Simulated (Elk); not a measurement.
## K2NiF4: spin-resolved bands and density of states

How do the spin channels of K2NiF4 fill?

Program: Elk 11.2.3 (patched build). Level of theory: PBE with U = 6.00 eV on Ni d; all-electron APW+lo, Dirac cores, scalar-relativistic bands. Results are calculated unless marked as measured.

### Step 1. The structure

Symmetry: I4/mmm, No. 139, tetragonal system. Conventional cell: a = 4.006 Å, b = 4.006 Å, c = 13.076 Å, α = 90.00°, β = 90.00°, γ = 90.00°. K has 9 F at 2.63 to 2.83 Å nearest. Nearest to Ni lie 6 F at 1.97 to 2.00 Å. F has 1 Ni at 1.97 Å and 5 K at 2.63 to 2.83 Å nearest. Nearest to F lie 2 Ni at 2.00 Å and 4 K at 2.79 Å. Farther neighbours and most contacts between anions are not listed.

### Step 2. The magnetic state

Bands and densities of states are read from a converged potential, so the magnetic state comes first.

This is the lowest of the starts that converged (ferro +).

The last three numbers of an atom's line are a seed field in its sphere. It points against the wanted moment and shrinks by the factor reducebf each loop.

elk.in

```
tasks
  0

xctype
  20

rgkmax
  7.0

nempty
  8

swidth
  0.001837

reducebf
  0.6

epsengy
  1e-05

maxscl
  100

lmaxi
  3

lmaxo
  10

lmaxapw
  10

spinpol
  .true.

sppath
  './'

avec
  -3.78512142763 3.78512142763 12.35502940280
  3.78512142763 -3.78512142763 12.35502940280
  3.78512142763 3.78512142763 -12.35502940280

atoms
  3
  'K.in'
  2
  0.3520000000 0.3520000000 0.0000000000   0.000000 0.000000 0.000000
  0.6480000000 0.6480000000 0.0000000000   0.000000 0.000000 0.000000
  'Ni.in'
  1
  0.0000000000 0.0000000000 0.0000000000   0.000000 0.000000 -0.200000
  'F.in'
  4
  0.1510000000 0.1510000000 0.0000000000   0.000000 0.000000 0.000000
  0.8490000000 0.8490000000 0.0000000000   0.000000 0.000000 0.000000
  0.0000000000 0.5000000000 0.5000000000   0.000000 0.000000 0.000000
  0.5000000000 0.0000000000 0.5000000000   0.000000 0.000000 0.000000

ngridk
  8 8 8

dft+u
  1 1
  2 2 0.220496 0.000000
```

Started as:

```console
$ OMP_NUM_THREADS=4 elk
```

Numbers of over 12 decimals in the logs are rounded to 6 here.

Log:

```text
Warning(init1): few empty states an atom for a second variation :    8.000000000
 they are its basis, with spin, DFT+U, afieldc (12 by default), in Hartree-Fock and RDMFT; 30 and more for pressures
Warning(gndstate): core states of species 2 leak from the muffin-tin :   0.2169640839E-02

--- INFO.OUT ---
┌─────────────────────────┐
│ Elk code version 11.2.3 │
└─────────────────────────┘

All units are atomic (Hartree, Bohr, etc.)

┌─────────────────────────────────────────────────┐
│ Ground-state run starting from atomic densities │
└─────────────────────────────────────────────────┘

Lattice vectors :
  -3.785121428       3.785121428       12.35502940
   3.785121428      -3.785121428       12.35502940
   3.785121428       3.785121428      -12.35502940

Species : 1 (K)
 parameters loaded from : K.in
 name : potassium
 nuclear charge    :   -19.00000000
 electronic charge :    19.00000000
 atomic mass :    71271.84090
 muffin-tin radius :    2.400000000
 number of radial points in muffin-tin :    993
 inner part over the whole radius :   0.9891652203E-02
 number on inner part of muffin-tin    :    697
 approximate nuclear radius :   0.6514746337E-04
 number of mesh points to nuclear radius :    319
 atomic positions (lattice), magnetic fields (Cartesian) :
  1 :   0.35200000  0.35200000  0.00000000    0.00000000  0.00000000  0.00000000
  2 :  -0.35200000 -0.35200000  0.00000000    0.00000000  0.00000000  0.00000000

Species : 2 (Ni)
 parameters loaded from : Ni.in
 name : nickel
 nuclear charge    :   -28.00000000
 electronic charge :    28.00000000
 atomic mass :    106991.5231
 muffin-tin radius :    2.007937571
 number of radial points in muffin-tin :    993
 inner part over the whole radius :   0.9845943218E-02
 number on inner part of muffin-tin    :    697
 approximate nuclear radius :   0.7325707712E-04
 number of mesh points to nuclear radius :    338
 atomic positions (lattice), magnetic fields (Cartesian) :
  1 :   0.00000000  0.00000000  0.00000000    0.00000000  0.00000000 -0.20000000

Species : 3 (F)
 parameters loaded from : F.in
 name : fluorine
 nuclear charge    :   -9.000000000
 electronic charge :    9.000000000
 atomic mass :    34631.97045
 muffin-tin radius :    1.673281309
 number of radial points in muffin-tin :    593
 inner part over the whole radius :   0.9756544123E-02
 number on inner part of muffin-tin    :    407
 approximate nuclear radius :   0.5278478738E-04
 number of mesh points to nuclear radius :    177
 atomic positions (lattice), magnetic fields (Cartesian) :
  1 :   0.15100000  0.15100000  0.00000000    0.00000000  0.00000000  0.00000000
  2 :  -0.15100000 -0.15100000  0.00000000    0.00000000  0.00000000  0.00000000
  3 :   0.00000000  0.50000000  0.50000000    0.00000000  0.00000000  0.00000000
  4 :   0.50000000  0.00000000  0.50000000    0.00000000  0.00000000  0.00000000

Total number of atoms per unit cell :    7
Total muffin-tin volume :    228.2200022
 ratio of muffin-tin to unit cell volume :   0.3223222589

Spin treatment :
 spin-polarised
 global magnetic field (Cartesian) :    0.000000000       0.000000000       0.000000000
 collinear magnetisation in z-direction

Number of Bravais lattice symmetries :   16
Number of crystal symmetries         :   16
Crystal has inversion symmetry
Real symmetric eigensolver will be used

k-point grid :      8     8     8
k-point offset :    0.000000000       0.000000000       0.000000000
k-point set is reduced with full crystal symmetry group
Total number of k-points :       59

Muffin-tin radius times maximum |G+k| :    7.000000000
 using average radius
Maximum |G+k| for APW functions       :    3.629343904
Maximum (1/2)|G+k|²                   :    6.586068588
Maximum |G| for potential and density :    12.00000000
Constant for pseudocharge density :    7
 order of it for each species :   14  14  14
 order of it for pair densities of each species (exact exchange by exxq0 0: 18) :   14  11   6
Radial integration step length :    1

G-vector grid sizes :     54    54    54
Number of G-vectors :    20723

Maximum angular momentum used for
 APW functions            :   10
 outer part of muffin-tin :   10
 inner part of muffin-tin :    3

Number of empty states         :     56
Total number of valence states :    176
Total number of core states    :     40

Third-order local-orbitals added for an l without core states : T
Total number of local-orbitals :     82

Exchange-correlation functional :     20     0     0
 Perdew-Burke-Ernzerhof, Phys. Rev. Lett. 77, 3865 (1996)
 gradient requirement :    1
 generalised gradient approximation (GGA)

DFT+U calculation
 fully localised limit (FLL)
 see Phys. Rev. B 52, R5467 (1995)
 species : 2 (Ni), l = 2, U =   0.22049600, J =   0.00000000

Smearing type :    3
 Fermi-Dirac
Smearing width :   0.1837000000E-02
Effective electronic temperature (K) :    580.0787206

Mixing type :    3
 Broyden mixing, J. Phys. A: Math. Gen. 17, L317 (1984)

Kohn-Sham potential initialised from atomic data

┌──────────────────────────────┐
│ Self-consistent loop started │
└──────────────────────────────┘

┌─────────────────┐
│ Loop number : 1 │
└─────────────────┘

Energies :
 Fermi                       :    -0.10678824083895E-01
 sum of occupied eigenvalues :     -1785.6379895565
 electron kinetic            :      3161.5074351242
 core electron kinetic       :      2827.6440139272
 Coulomb                     :     -6114.3773063196
 Coulomb potential           :     -4708.0928162155
 nuclear-nuclear             :     -459.28681841095
 electron-nuclear            :     -6615.3194855762
 Hartree                     :      960.22899766749
 Madelung                    :     -3760.3308982119
 xc potential                :     -238.93937850685
 xc effective B-field        :    -0.114074
 external B-field            :      0.000000
 exchange                    :     -168.85705723861
 correlation                 :     -4.082552
 DFT+U                       :     0.758517
 electron entropic           :    -0.80899980993914E-03
 total energy                :     -3125.0517724897
 (external B-field energy excluded from total)

Density of states at Fermi energy :    66.54111064
 (states/Hartree/unit cell)

Estimated indirect band gap :   0.1244952137E-02
 from k-point 27 to k-point 21
Estimated direct band gap   :   0.4407186641E-02
 at k-point 21

Charges :
 core                        :    40.00000000
 valence                     :    62.00000000
 interstitial                :    6.459942634
 muffin-tins (core leakage)
  species : 1 (K)
   atom 1                    :    17.53725998     ( -0.1021561964E-06)
   atom 2                    :    17.53725998     ( -0.1021561964E-06)
  species : 2 (Ni)
   atom 1                    :    25.97817464     (  0.2154158744E-02)
  species : 3 (F)
   atom 1                    :    8.641775384     ( -0.2787209694E-06)
   atom 2                    :    8.641775384     ( -0.2787209694E-06)
   atom 3                    :    8.601906001     ( -0.2787120077E-06)
   atom 4                    :    8.601906001     ( -0.2787120077E-06)
 total in muffin-tins        :    95.54005737
 total calculated charge     :    101.9978514
 total charge                :    102.0000000
 error                       :   0.2148580359E-02

Moments :
 interstitial                :   0.4935033373E-02
 muffin-tins
  species : 1 (K)
   atom 1                    :   0.3637437002E-03
   atom 2                    :   0.3637437002E-03
  species : 2 (Ni)
   atom 1                    :    1.837190347
  species : 3 (F)
   atom 1                    :   0.3009993007E-01
   atom 2                    :   0.3009993007E-01
   atom 3                    :   0.4847416440E-01
   atom 4                    :   0.4847416440E-01
 total in muffin-tins        :    1.995066024
 total moment                :    2.000001057

[... earlier loops left out ...]

┌──────────────────┐
│ Loop number : 20 │
└──────────────────┘

Energies :
 Fermi                       :     0.69588882853288E-01
 sum of occupied eigenvalues :     -1772.8121451460
 electron kinetic            :      3156.6782589964
 core electron kinetic       :      2827.0416085597
 Coulomb                     :     -6109.9758359052
 Coulomb potential           :     -4706.4459239064
 nuclear-nuclear             :     -459.28681841095
 electron-nuclear            :     -6607.9819281227
 Hartree                     :      957.29291062841
 Madelung                    :     -3756.7528739520
 xc potential                :     -222.92124734565
 xc effective B-field        :    -0.123233
 external B-field            :      0.000000
 exchange                    :     -168.23823738126
 correlation                 :     -4.080820
 DFT+U                       :     0.793185
 electron entropic           :    -0.38397189027924E-11
 total energy                :     -3124.8234501823
 (external B-field energy excluded from total)

Density of states at Fermi energy :   0.5444136223E-07
 (states/Hartree/unit cell)

Estimated indirect band gap :   0.1717624041
 from k-point 31 to k-point 59
Estimated direct band gap   :   0.1864263240
 at k-point 5

Charges :
 core                        :    40.00000000
 valence                     :    62.00000000
 interstitial                :    6.950532023
 muffin-tins (core leakage)
  species : 1 (K)
   atom 1                    :    17.61574740     ( -0.1014892224E-06)
   atom 2                    :    17.61574740     ( -0.1014892224E-06)
  species : 2 (Ni)
   atom 1                    :    26.10482387     (  0.2169640839E-02)
  species : 3 (F)
   atom 1                    :    8.414780312     ( -0.2786356998E-06)
   atom 2                    :    8.414780312     ( -0.2786356998E-06)
   atom 3                    :    8.441794338     ( -0.2786268398E-06)
   atom 4                    :    8.441794338     ( -0.2786268398E-06)
 total in muffin-tins        :    95.04946798
 total calculated charge     :    101.9978351
 total charge                :    102.0000000
 error                       :   0.2164865070E-02

Moments :
 interstitial                :   0.3467532476E-01
 muffin-tins
  species : 1 (K)
   atom 1                    :   0.4055041737E-03
   atom 2                    :   0.4055041737E-03
  species : 2 (Ni)
   atom 1                    :    1.813749401
  species : 3 (F)
   atom 1                    :   0.2878686115E-01
   atom 2                    :   0.2878686115E-01
   atom 3                    :   0.4659585476E-01
   atom 4                    :   0.4659585476E-01
 total in muffin-tins        :    1.965325841
 total moment                :    2.000001165

┌──────────────────────────────┐
│ Self-consistent loop stopped │
└──────────────────────────────┘

Warning : core states of species 2 leak from the muffin-tin :   0.2169640839E-02

Wrote STATE.OUT
```

It took 27 min on 4 threads of Arm Neoverse V1, shared host; peak memory 0.87 GiB.

Spin moment in the muffin-tin sphere by atom:

```
atom  spin moment in the muffin-tin sphere (μB)
  K1                                       0.00
  K2                                       0.00
 Ni3                                       1.81
  F4                                       0.03
  F5                                       0.03
  F6                                       0.05
  F7                                       0.05
```

Numbers from this step:

```yaml
density_of_states_at_the_fermi_level: 2.00e-9 states/eV/cell
moment_between_the_spheres: 0.03467 μB
magnetization: 2.000 μB
final_state: ferromagnetic
```

### Step 3. Levels along a path and on the mesh

The potential is kept. Point names follow a standard table for this cell's lattice and can differ from other conventions. The density of states is interpolated from the levels on the mesh (so its value at the Fermi level can differ from the smeared one of the ground-state run), and the bands are solved anew along a path of special points.

Changes to elk.in since step 2:

```diff
@@ -1,3 +1,7 @@
 tasks
-  0
+  10
+  20
+  15
+  33
+  73
 
@@ -52,3 +56,3 @@
   1
-  0.0000000000 0.0000000000 0.0000000000   0.000000 0.000000 -0.200000
+  0.0000000000 0.0000000000 0.0000000000   0.000000 0.000000 -0.000200
   'F.in'
@@ -66 +70,22 @@
   2 2 0.220496 0.000000
+
+wplot
+  300 60 1
+  -0.35000 0.25000
+
+plot1d
+  7 84
+  0.00000000 0.00000000 0.00000000
+  0.00000000 0.00000000 0.50000000
+  0.25000000 0.25000000 0.25000000
+  0.00000000 0.50000000 0.00000000
+  0.00000000 0.00000000 0.00000000
+  0.50000000 0.50000000 -0.50000000
+  0.27346454 0.72653546 -0.27346454
+
+plot3d
+  0 0 0
+  1 0 0
+  0 1 0
+  0 0 1
+  36 36 36
```

Started as:

```console
$ OMP_NUM_THREADS=4 elk
```

Log:

```text
┌─────────────────────────────────┐
│ Elk code version 11.2.3 started │
└─────────────────────────────────┘

Info(readinput): the functional depends on the density's gradient
 muffin-tin radial points multiplied by    2.00000
 (not where nrmtscf is given)

┌───────────────────┐
│ Current task : 10 │
└───────────────────┘
Info(checkmt): changed muffin-tin radius of species 2 (Ni) from   2.4000 to   2.0079
Info(checkmt): changed muffin-tin radius of species 3 (F) from   2.0000 to   1.6733

Info(writedos):
 Total density of states written to TDOS.OUT

 Partial density of states written to PDOS_Sss_Aaaaa.OUT
 for all species and atoms

 Spin-quantisation axis :    0.000000000       0.000000000       1.000000000

 Eigenvalues of a random matrix symmetrised with the site
 symmetries in the Yₗₘ basis written to ELMIREP.OUT for all
 species and atoms. Degenerate eigenvalues correspond to
 irreducible representations of each site symmetry group

 Interstitial density of states written to IDOS.OUT

 Fermi energy is at zero in plots

 DOS units are states/Hartree/unit cell

┌───────────────────┐
│ Current task : 20 │
└───────────────────┘

Info(bandstr):
 Band structure plot written to BAND.OUT

 Fermi energy is at zero in plot

 Vertex location lines written to BANDLINES.OUT

┌───────────────────┐
│ Current task : 15 │
└───────────────────┘

Warning(init1): few empty states an atom for a second variation :    8.000000000
 they are its basis, with spin, DFT+U, afieldc (12 by default), in Hartree-Fock and RDMFT; 30 and more for pressures

Info(writelsj):
 muffin-tin L, S and J expectation values written to LSJ.OUT

┌───────────────────┐
│ Current task : 33 │
└───────────────────┘

Info(rhoplot): 3D density plot written to RHO3D.OUT

┌───────────────────┐
│ Current task : 73 │
└───────────────────┘

Info(vecplot):
 3D magnetisation density written to MAG3D.OUT

┌──────────────────┐
│ Elk code stopped │
└──────────────────┘
```

Run time: 6.2 min. Hardware: 4 threads; peak memory 1.3 GiB.

Electronic bands along the path, in eV, zero at the Fermi level; # counts the bands kept:

| point | up #14 | up #15 | up #16 | up #17 | down #12 | down #13 | down #14 | down #15 |
| --- | --- | --- | --- | --- | --- | --- | --- | --- |
| Γ | -2.68 | -2.51 | -2.36 | -2.36 | -2.64 | -2.64 | -1.91 | -1.91 |
| halfway | -2.48 | -2.43 | -2.09 | -1.70 | -2.59 | -2.04 | -1.88 | -1.85 |
| X | -2.40 | -2.36 | -1.28 | -0.95 | -2.43 | -1.72 | -1.69 | -1.68 |
| 0.40 of the way | -2.40 | -2.36 | -1.28 | -0.95 | -2.44 | -1.72 | -1.69 | -1.68 |
| P | -2.38 | -2.38 | -1.28 | -0.96 | -2.49 | -1.72 | -1.69 | -1.69 |
| halfway | -2.46 | -2.42 | -1.90 | -1.20 | -2.50 | -1.83 | -1.81 | -1.73 |
| N | -2.50 | -2.49 | -2.44 | -1.22 | -2.51 | -1.94 | -1.86 | -1.76 |
| halfway | -2.73 | -2.47 | -2.40 | -1.78 | -2.59 | -2.18 | -1.92 | -1.89 |
| Γ | -2.68 | -2.51 | -2.36 | -2.36 | -2.64 | -2.64 | -1.91 | -1.91 |
| halfway | -2.71 | -2.48 | -2.34 | -2.34 | -2.66 | -2.66 | -1.89 | -1.89 |
| M | -2.72 | -2.47 | -2.33 | -2.33 | -2.68 | -2.68 | -1.88 | -1.88 |
| halfway | -2.73 | -2.42 | -2.37 | -1.79 | -2.66 | -2.24 | -1.90 | -1.89 |
| S | -2.51 | -2.50 | -2.44 | -1.23 | -2.50 | -1.94 | -1.87 | -1.77 |

The density of states has structure finer than the step of the table below, so its rows give means over 1 eV, whole bins alone (the curve runs from -9.52 to 6.75 eV). Peaks (eV: height): up -5.0: 4.82, -4.0: 3.26, -3.0: 8.92, -2.5: 12.4; down -4.7: 6.61, -3.8: 7.40, -2.8: 8.75, -1.9: 12.0; K1 p up -5.0: 0.0315, -4.0: 0.0144, -3.0: 0.0371, -2.4: 0.0344; K1 p down -4.6: 0.0358, -4.1: 0.0229, -3.8: 0.0281, -2.9: 0.0354; Ni3 d up -7.1: 1.19, -6.0: 1.28, -5.0: 1.89, -2.4: 3.84.

The density of states by energy, zero at the Fermi level; means over each step; 7 of 8 lines; values in states/eV/cell:

| energy (eV) | up | down | K1 p up | K1 p down | Ni3 d up | Ni3 d down | F4 p up |
| --- | --- | --- | --- | --- | --- | --- | --- |
| -8 | 0 | 0 | 0 | 0 | 0 | 0 | 0 |
| -7 | 1.02 | 0 | 6.2e-4 | 0 | 0.485 | 0 | 0.00487 |
| -6 | 1.43 | 0.696 | 0.00291 | 8.4e-4 | 0.601 | 0.0118 | 0.138 |
| -5 | 3.03 | 2.44 | 0.0163 | 0.0132 | 1.16 | 0.351 | 0.150 |
| -4 | 2.04 | 3.78 | 0.00840 | 0.0187 | 0.588 | 0.649 | 0.325 |
| -3 | 6.22 | 4.84 | 0.0184 | 0.0159 | 0.866 | 0.113 | 1.07 |
| -2 | 2.60 | 3.25 | 0.00683 | 0.00461 | 0.815 | 1.83 | 0.541 |
| -1 | 0.658 | 0 | 9.8e-4 | 0 | 0.241 | 0 | 0.0854 |
| 0 | 0 | 0 | 0 | 0 | 0 | 0 | 0 |
| 1 | 0 | 0 | 0 | 0 | 0 | 0 | 0 |
| 2 | 0 | 0 | 0 | 0 | 0 | 0 | 0 |
| 3 | 0 | 0 | 0 | 0 | 0 | 0 | 0 |
| 4 | 0.0260 | 1.10 | 1.1e-4 | 5.6e-4 | 0 | 0.938 | 2.0e-4 |
| 5 | 0.199 | 1.10 | 0.00204 | 0.00270 | 1.0e-4 | 0.764 | 0.00333 |
| 6 | 0.445 | 0.401 | 0.00733 | 0.00637 | 5.1e-4 | 0.00883 | 0.0125 |

### Step 4. What came out

| Property | Result |
| --- | --- |
| state | ferromagnetic |
| largest moment | 1.81 μB |

What this shows: Right at the Fermi level (the table gives means over its steps) the density of states is 0 states/eV a cell for spin up and 0 for spin down: a gap in both channels. Within the window shown, the centres of the Ni3 d states of the two spins lie 4.0 eV apart, a rough measure of the splitting of the spins, to which the U adds. The state is the lowest of the starts that converged; no opposed start was among them. These are Kohn–Sham levels without spin–orbit coupling.

[Logs and program files are shortened in this print: banners, set-up blocks, solver, clock and traceback lines can be left out without a mark of their own.]

[Logs are printed without paths, hosts, clocks, repeated set-up lines and the standing remarks that a program may print on its own settings, such as how far it seeks lower states.]

[Hosts, paths, dates, database ids (printed as entryN), source tags and the programs' standing remarks are cut or masked in the printed files.]

[Where a cell is said to come from a database of computed structures, the database is the Materials Project.]
